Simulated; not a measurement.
# BN (F-43m): free strain along [100] against strain, fitted and tested on a withheld row

System: BN (F-43m), 1 B and 1 N in the cell. From the study “BN (F-43m) under uniaxial strain along [001]”.

Method: DFT LDA, scalar-relativistic, plane waves, PAW; PAW set soft_1. Settings shared by all rows: cutoff 420 eV. The PAW files were made for PBE; the program adapts parts of them to the functional of the run, but their partial waves stay those of PBE, an approximation that was not tested in this session. Only the zone centre was solved, so an instability at another wavevector cannot show here.

Stress is positive in compression; energies are extrapolated to zero smearing, and E0 is that at rest; the edges not held and the atoms are relaxed in each cell.

Computed values, one withheld:

| strain (%) | free strain along [100] (%) |
| --- | --- |
| -4 | 0.856 |
| -3 | 0.621 |
| -2 | 0.401 |
| -1 | 0.193 |
| 0 | 0.000 |
| 1 | -0.182 |
| 2 | ? |
| 3 | -0.507 |
| 4 | -0.651 |

What free strain along [100] should the row at strain = 2 % hold? Fit a suitable law to the other rows.

**Law.** A free edge answers a strain in proportion at first, so a cubic holds the ratio and its change. In symbols, y = c0 + c1 x + c2 x² + c3 x³, both in %, with free strain along [100] in %.

**Fit.** Least squares on 8 rows gives c0 = -6.2008e-4, c1 = -0.18759, c2 = 0.0064356 and c3 = -4.9035e-5.

| strain (%) | computed | fit | computed − fit |
| --- | --- | --- | --- |
| -4 | 0.856 | 0.8558 | 0.0002 |
| -3 | 0.621 | 0.6214 | -0.0004 |
| -2 | 0.401 | 0.4007 | 0.0003 |
| -1 | 0.193 | 0.1935 | -0.0005 |
| 0 | 0.000 | -0.0006 | 0.0006 |
| 1 | -0.182 | -0.1818 | -0.0002 |
| 3 | -0.507 | -0.5068 | -0.0002 |
| 4 | -0.651 | -0.6511 | 0.0001 |

At zero strain the ratio is −c1 = 0.188, the Poisson ratio for this pair of directions.

**Prediction.** At strain = 2 % the law predicts -0.3504 %. The computed value is -0.351 %, within one unit of its last digit of the prediction. The row lies between fitted rows, so this is an interpolation. The miss is of the size of the rounding of the printed values.

Measured cost of this study's runs, whether or not they are used above (LDA, BN, 2 atoms, cutoff 420 eV), all on 4 threads of Arm Neoverse V1, shared host:

| run | k-mesh | runs | wall time |
| --- | --- | --- | --- |
| cell relaxation | 10×10×10 | 1 | 1.3 s |
| cell relaxation | 12×12×12 | 10 | 0.9 to 4.4 s each |
| DFPT phonons | 12×12×12 | 9 | 4 to 17 s each |

[Hosts, paths, dates, database ids (printed as entryN), source tags and the programs' standing remarks are cut or masked in the printed files.]
